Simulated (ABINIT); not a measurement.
AlGaN2 (P-4m2), treated twice.

It takes space group P-4m2 (No. 115, tetragonal). Conventional cell: a = 3.141 Å, b = 3.141 Å, c = 4.424 Å, α = 90.00°, β = 90.00°, γ = 90.00°. Nearest to Al lie 4 N at 1.89 Å. Nearest to Ga lie 4 N at 1.95 Å. Nearest to N lie 2 Al at 1.89 Å and 2 Ga at 1.95 Å. Farther neighbours and most contacts between anions are not listed.

```
Al Ga N
1.0
     3.14088    0.00000    0.00000
     0.00000    3.14088    0.00000
     0.00000    0.00000    4.42384
Al Ga N
1 1 2
Cartesian
  1.5704 1.5704 2.2119
  0.0000 0.0000 0.0000
  1.5704 0.0000 3.2660
  0.0000 1.5704 1.1579
```

The cell and positions are those that the Materials Project relaxed with its own functionals (PBE, PBE+U or r2SCAN), kept fixed.

The first (ABINIT, G0W0 on LDA, norm-conserving files, 4×4×2 mesh, 45 bands, screening to 106.1 eV, Godby-Needs plasmon pole) moved the gap on the mesh from 2.87 eV to 4.17 eV.

Question: What gap does the second give (ABINIT, evGW0 on LDA, norm-conserving files, 4×4×2 mesh, 45 bands, screening to 106.1 eV, Godby-Needs plasmon pole, carried to self-consistency)?

4.37 eV, that is +0.20 eV from the first. Updating the levels in G widens the gap a little.

The 4×4×2 mesh is coarse for this cell, which bears on the long-range parts of exchange and screening.

The many-body steps are scalar-relativistic: spin-orbit coupling is not in them.

Measured cost of this study's runs, whether or not they are used above (ABINIT, LDA, AlGaN2, 4 atoms, cutoff 45 Ha), all on 4 MPI ranks of Arm Neoverse V1, shared host:

| run | k-mesh | bands | screening cutoff | frequencies | runs | wall time |
| --- | --- | --- | --- | --- | --- | --- |
| SCF | 6×6×6 | – | – | – | 1 | 44 s |
| states at fixed density | 4×4×2 | 49 | – | – | 1 | 16 s |
| screening | 4×4×2 | 45 | 3.9 Ha | plasmon pole | 1 | 16 s |
| G0W0 self-energy | 4×4×2 | 45 | 3.9 Ha | plasmon pole | 1 | 4 s |
| evGW0 self-energy, one cycle | 4×4×2 | 45 | 3.9 Ha | plasmon pole | 3 | 41 s each |

Each time is that of one step. Some steps read the files of earlier runs, which need not all be listed here.

[Paths, hosts, dates, memory and timing lines, banners, echoed tables and standing remarks are left out of the program output.]

[Logs are printed without paths, hosts, clocks, repeated set-up lines and the standing remarks that a program may print on its own settings, such as how far it seeks lower states.]

[Runs of the session that timed out or met a known fault of the program may be left out.]

[Hosts, paths, dates, database ids (printed as entryN), source tags and the programs' standing remarks are cut or masked in the printed files.]

[G0W0 gaps are taken among the corrected bands and points alone; a level outside them can change the order at an edge.]

[Where the unnamed code stands beside ABINIT at settings called matched, ABINIT's density can come from a denser mesh and the files from another edition; pairs whose starting gaps differed by over 0.03 eV were left out, so agreement reads better than it is.]
